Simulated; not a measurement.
# EuSi2: parallel and opposed starts, part 2 of 2

Wanted: the moments of EuSi2 and the energy of each order that was tried.

Plane-wave spin-polarised DFT; first run at PBEsol; each input names its own settings.

So far, largest site moment (μB): step 2 (run 1 (ferro ++)) 6.61; step 3 (run 2 (antiferro +−)) 6.62.

In doubt: couplings from runs with rigid moments are approximate, which bears on exchange couplings and what follows from them.

## Step 5: Start 4: antiferro q=(1/2,1/2,1/2) +−+−

Level of this step: PBEsol; plane-wave spin-polarised DFT, collinear, default PAW files, self-consistent single point.

The density is converged from the given moments; the state reached depends on that start.

This order needs a doubled cell of 12 atoms.

input.yaml reads:

```yaml
crystal:
  lattice:
    - [-4.304, 4.304, 13.65]
    - [0.0, 0.0, 13.65]
    - [0.0, 4.304, 0.0]
  atoms:
    - { symbol: Eu, position: [0.0, 0.0, 0.0], spin: 7.0 }
    - { symbol: Eu, position: [0.5, 0.0, 0.0], spin: -7.0 }
    - { symbol: Eu, position: [0.0, 0.25, 0.5], spin: 7.0 }
    - { symbol: Eu, position: [0.5, 0.25, 0.5], spin: -7.0 }
    - { symbol: Si, position: [0.0, 0.414, 0.0] }
    - { symbol: Si, position: [0.5, 0.414, 0.0] }
    - { symbol: Si, position: [0.5, 0.664, 0.5] }
    - { symbol: Si, position: [0.0, 0.664, 0.5] }
    - { symbol: Si, position: [0.5, 0.836, 0.5] }
    - { symbol: Si, position: [0.0, 0.836, 0.5] }
    - { symbol: Si, position: [0.0, 0.586, 0.0] }
    - { symbol: Si, position: [0.5, 0.586, 0.0] }
magnetization:
  spin_polarized: true
kpoints:
  mp_grid: { grid: [6, 12, 12] }
hamiltonian:
  xc: pbesol
scf:
  occupations: { method: fermi_dirac, width: 0.15 }
  lower_state_search: "off"
checkpoint:
  write: ground.run
  compress: false
  write_wavefunctions: false
  write_every: 100000
```

Command:

```console
$ dft run input.yaml --threads 4 --pin off --max-ram 8192MiB --backend cpu --events-out ev --progress --plain --runs-dir out
```

Numbers of over 12 decimals in the logs are rounded to 6 here.

The log of the run:

```text
[...]
Crystal: 12 atoms, lattice volume = 252.858 Å³
Basis set: ecut = 420 eV, 4925 PW (Γ), FFT grids on a1−a2−a3, a2, a3
Bands: 77, of which v1, the nominal top of the filled ones, is band 50 counted from 1 (49 counted from 0)
Symmetry: 8 space group operations
[...]
k-points: 172 of 864
[...]
Starting moments: Σ|m| = 28 μB on 4 of 12 sites
[...]
k-point 0 ↑: bands = [... 46 lower, 10.2248, 10.2417, 10.2585, 10.4221, 10.5326, 11.5743, 11.7718, 11.7951, ... 25 higher]
  k-point 1 ↑: bands = [... 46 lower, 10.1976, 10.2489, 10.2528, 10.6481, 10.7046, 11.1794, 11.2010, 11.4559, ... 25 higher]
  k-point 2 ↑: bands = [... 46 lower, 10.1915, 10.2348, 10.4134, 10.6964, 11.0573, 11.0845, 11.1819, 11.3109, ... 25 higher]
  k-point 171 ↓: bands = [... 46 lower, 10.1421, 10.1421, 10.1518, 10.1518, 11.7891, 11.7891, 11.9606, 11.9606, ... 25 higher]
[key lines of the parts left out:]
SCF converged after 22 iterations (19 of them on 77 bands)
Magnetization: 0.0000 μB (50.0000 up, 50.0000 down)
Free energy (F): -39637.425648 eV
Fermi energy:    10.707977 eV
```

The job ended after 4 min (4 threads of Arm Neoverse V1, shared host; peak memory 3.5 GiB).

The run ends antiferromagnetic, with moments up to 6.61 μB, 0.289 meV an atom above the first run in free energy.

## Step 6: Order 5, typed as antiferro q=(0,1/2,0) +−+−

A self-consistent run from these starting moments shows which magnetic state they lead to.

This order needs a doubled cell of 12 atoms.

This run holds the same structure in another cell (a 14.946 → 7.473 Å, b 13.650 → 14.946 Å, c 4.304 → 7.473 Å, α 90.0 → 146.5°, β 73.3 → 146.5°, γ 24.0 → 48.1°).

input.yaml, the sections that differ from step 5:

```yaml
crystal:
  lattice:
    - [-2.152, 2.152, 6.825]
    - [4.304, -4.304, 13.65]
    - [2.152, 2.152, -6.825]
  atoms:
    - { symbol: Eu, position: [0.0, 0.0, 0.0], spin: 7.0 }
    - { symbol: Eu, position: [0.0, 0.5, 0.0], spin: -7.0 }
    - { symbol: Eu, position: [0.75, 0.125, 0.5], spin: 7.0 }
    - { symbol: Eu, position: [0.75, 0.625, 0.5], spin: -7.0 }
    - { symbol: Si, position: [0.414, 0.207, 0.0] }
    - { symbol: Si, position: [0.414, 0.707, 0.0] }
    - { symbol: Si, position: [0.164, 0.332, 0.5] }
    - { symbol: Si, position: [0.164, 0.832, 0.5] }
    - { symbol: Si, position: [0.336, 0.418, 0.5] }
    - { symbol: Si, position: [0.336, 0.918, 0.5] }
    - { symbol: Si, position: [0.586, 0.293, 0.0] }
    - { symbol: Si, position: [0.586, 0.793, 0.0] }
kpoints:
  mp_grid: { grid: [12, 6, 12] }
# magnetization, hamiltonian, scf, checkpoint: as in step 5
```

The log of the run:

```text
[...]
Crystal: 12 atoms, lattice volume = 252.858 Å³
Basis set: ecut = 420 eV, 4941 PW (Γ), FFT grids on a1+a3, a2+2a3, a3
Bands: 77, of which v1, the nominal top of the filled ones, is band 50 counted from 1 (49 counted from 0)
Symmetry: 4 space group operations
[...]
k-points: 242 of 864
[...]
Starting moments: Σ|m| = 28 μB on 4 of 12 sites
[...]
k-point 0 ↑: bands = [... 46 lower, 10.1998, 10.2262, 10.2823, 10.5240, 10.5273, 10.5618, 10.6621, 11.5741, ... 25 higher]
  k-point 1 ↑: bands = [... 46 lower, 10.1746, 10.1933, 10.2804, 10.6402, 10.6881, 10.6994, 11.0465, 11.4538, ... 25 higher]
  k-point 2 ↑: bands = [... 46 lower, 10.1826, 10.2731, 10.4092, 10.6833, 11.1014, 11.1741, 11.2932, 11.5404, ... 25 higher]
  k-point 241 ↓: bands = [... 46 lower, 10.1711, 10.1779, 10.2829, 10.3497, 10.5765, 10.7744, 10.9955, 11.4917, ... 25 higher]
[key lines of the parts left out:]
SCF converged after 22 iterations (19 of them on 77 bands)
Magnetization: 0.0000 μB (50.0000 up, 50.0000 down)
Free energy (F): -39637.457690 eV
Fermi energy:    10.696167 eV
```

The job ended after 6.2 min (4 threads; peak memory 4.7 GiB; 25 min of CPU time).

The run ends antiferromagnetic, with moments up to 6.62 μB, 2.38 meV an atom below the first run in free energy.

## Step 7: Run 6 (antiferro q=(0,0,1/2) +−+−)

The cell is doubled to 12 atoms to hold this order.

This run holds the same structure in another cell (b 14.946 → 7.473 Å, c 7.473 → 14.946 Å).

input.yaml, the sections that differ from step 6:

```yaml
crystal:
  lattice:
    - [-2.152, 2.152, 6.825]
    - [2.152, -2.152, 6.825]
    - [4.304, 4.304, -13.65]
  atoms:
    - { symbol: Eu, position: [0.0, 0.0, 0.0], spin: 7.0 }
    - { symbol: Eu, position: [0.0, 0.0, 0.5], spin: -7.0 }
    - { symbol: Eu, position: [0.75, 0.25, 0.25], spin: 7.0 }
    - { symbol: Eu, position: [0.75, 0.25, 0.75], spin: -7.0 }
    - { symbol: Si, position: [0.414, 0.414, 0.0] }
    - { symbol: Si, position: [0.414, 0.414, 0.5] }
    - { symbol: Si, position: [0.164, 0.664, 0.25] }
    - { symbol: Si, position: [0.164, 0.664, 0.75] }
    - { symbol: Si, position: [0.336, 0.836, 0.25] }
    - { symbol: Si, position: [0.336, 0.836, 0.75] }
    - { symbol: Si, position: [0.586, 0.586, 0.0] }
    - { symbol: Si, position: [0.586, 0.586, 0.5] }
kpoints:
  mp_grid: { grid: [12, 12, 6] }
# magnetization, hamiltonian, scf, checkpoint: as in step 6
```

The log of the run:

```text
band count auto-derived: 79, from the close of a first SCF at 77 (N_el = 100.0; filled up to band 50; 77 by the electrons, moments and atoms)
Engine: dft, aarch64-unknown-linux-gnu
Pseudopotentials: kind: paw
Pseudopotential: Eu, paw, valence charge 17, recommended cutoff 420 eV (normal), Eu.paw
Pseudopotential: Si, paw, valence charge 4, recommended cutoff 420 eV (normal), Si.paw
[...]
spin=Collinear: Kerker preconditioning applied to the charge; magnetization (m = ρ↑ − ρ↓) channel mixes plain (no charge-response kernel on spin).
SCF iter   2: F=—  HF=-39637.440619 eV  |F-HF|=—  |Δ(HF+E_count)|=   1.05e-5  Δρ=7.25e-6 (↑7.25e-6 ↓7.25e-6)  dr2=2.80e-7  dr2_m=6.41e-8  M=0.000 μB ∫|m|=27.458 μB  β_m=0.30  ethr=1.88e-10  ⟨swp⟩=4.2  Hψ=54906  notcnv=0
[key lines of the parts left out:]
SCF converged after 19 iterations
Magnetization: 0.0000 μB (50.0000 up, 50.0000 down)
Free energy (F): -39637.440619 eV
Fermi energy:    10.703542 eV
```

Elapsed: 6.5 min, on 4 threads; peak memory 5.1 GiB.

The run was cut off at the time limit after its SCF loop had closed; no result of it is taken.

## Step 8: Energies of the orders

Lowest of the starts tried; no proof of the ground state. Ranking, by row:

```csv
typed order,final state,order kept,energy over the lowest (meV an atom),energy (meV a magnetic atom),largest moment (μB),net moment (μB a cell),atoms
"antiferro q=(0,1/2,0) +-+-",antiferromagnetic,yes,0,0,6.622,0,12
antiferro +-,antiferromagnetic,yes,0.991,2.973,6.62,0,6
ferro ++,ferromagnetic,yes,2.381,7.144,6.611,13.53,6
"antiferro q=(1/2,1/2,1/2) +-+-",antiferromagnetic,yes,2.67,8.01,6.612,0,12
```

## Step 9: Check by the couplings

Couplings from a run on the lowest state (rigid moments), the nearest shells, then any above a tenth of the largest J:

```csv
pair,distance (Å),mean J (meV),range within the shell (meV)
Eu–Eu,4.03,0.265,0.36
Eu–Eu,4.30,-0.239,0.093
Eu–Eu,5.90,-0.160,0.0081
Eu–Eu,6.09,-0.334,0
Eu–Eu,7.30,0.0391,0.0089
Eu–Eu,7.47,0.126,0
Eu–Eu,8.48,-0.195,0.0081
Eu–Eu,8.61,0.0178,0
```

With E = −Σ J e·e over ordered pairs, summed pair by pair out to 11.29 Å, the orders cost (meV a magnetic atom):

```csv
typed order,self-consistent,from the couplings
"antiferro q=(0,1/2,0) +-+-",0.0,0.0
antiferro +-,3.0,3.8
ferro ++,7.1,6.1
"antiferro q=(1/2,1/2,1/2) +-+-",8.0,7.9
```

## Step 10: Summary of results

```
lowest state found                : antiferromagnetic (typed antiferro q=(0,1/2,0) +−+−)
largest site moment in that state : 6.62 μB
net moment a cell in that state   : 0 μB
next state                        : antiferromagnetic, 2.97 meV a magnetic atom higher
```

In words: Of the runs that finished, the antiferromagnetic state from the start «antiferro q=(0,1/2,0) +−+−» lies lowest, with moments up to 6.62 μB, 3.0 meV a magnetic atom below the next, another antiferromagnetic state. The moments on Eu change by no more than 1 % between the orders, so they keep their size. The couplings rank the orders as the self-consistent runs do; the largest miss is 1.04 meV, on an order at 7.14 meV. Not in the ranking, since the run did not finish: «antiferro q=(0,1/2,0) +−−+» and «antiferro q=(0,0,1/2) +−+−».

What this leaves open: Only free energies at a smearing of 0.15 eV are compared; with states at the Fermi level the differences shift at zero width. Only 4 distinct end states were reached, which is no proof of the ground state: further patterns and wavevectors are not in the ranking. The cell is a database entry; whether it is the phase that this substance takes at low temperature was not checked, so the results belong to this structure alone. The program's own search for lower states was off in the run that this rests on. Without a U the 4f levels lie too near the Fermi level, which distorts moments, couplings and any orbital moment. The 4f shell is half filled, so it carries no orbital moment to first order.

[Logs and program files are shortened in this print: banners, set-up blocks, solver, clock and traceback lines can be left out without a mark of their own.]

[Logs are printed without paths, hosts, clocks, repeated set-up lines and the standing remarks that a program may print on its own settings, such as how far it seeks lower states.]

[Hosts, paths, dates, database ids (printed as entryN), source tags and the programs' standing remarks are cut or masked in the printed files.]

[Where a cell is said to come from a database of computed structures, the database is the Materials Project.]
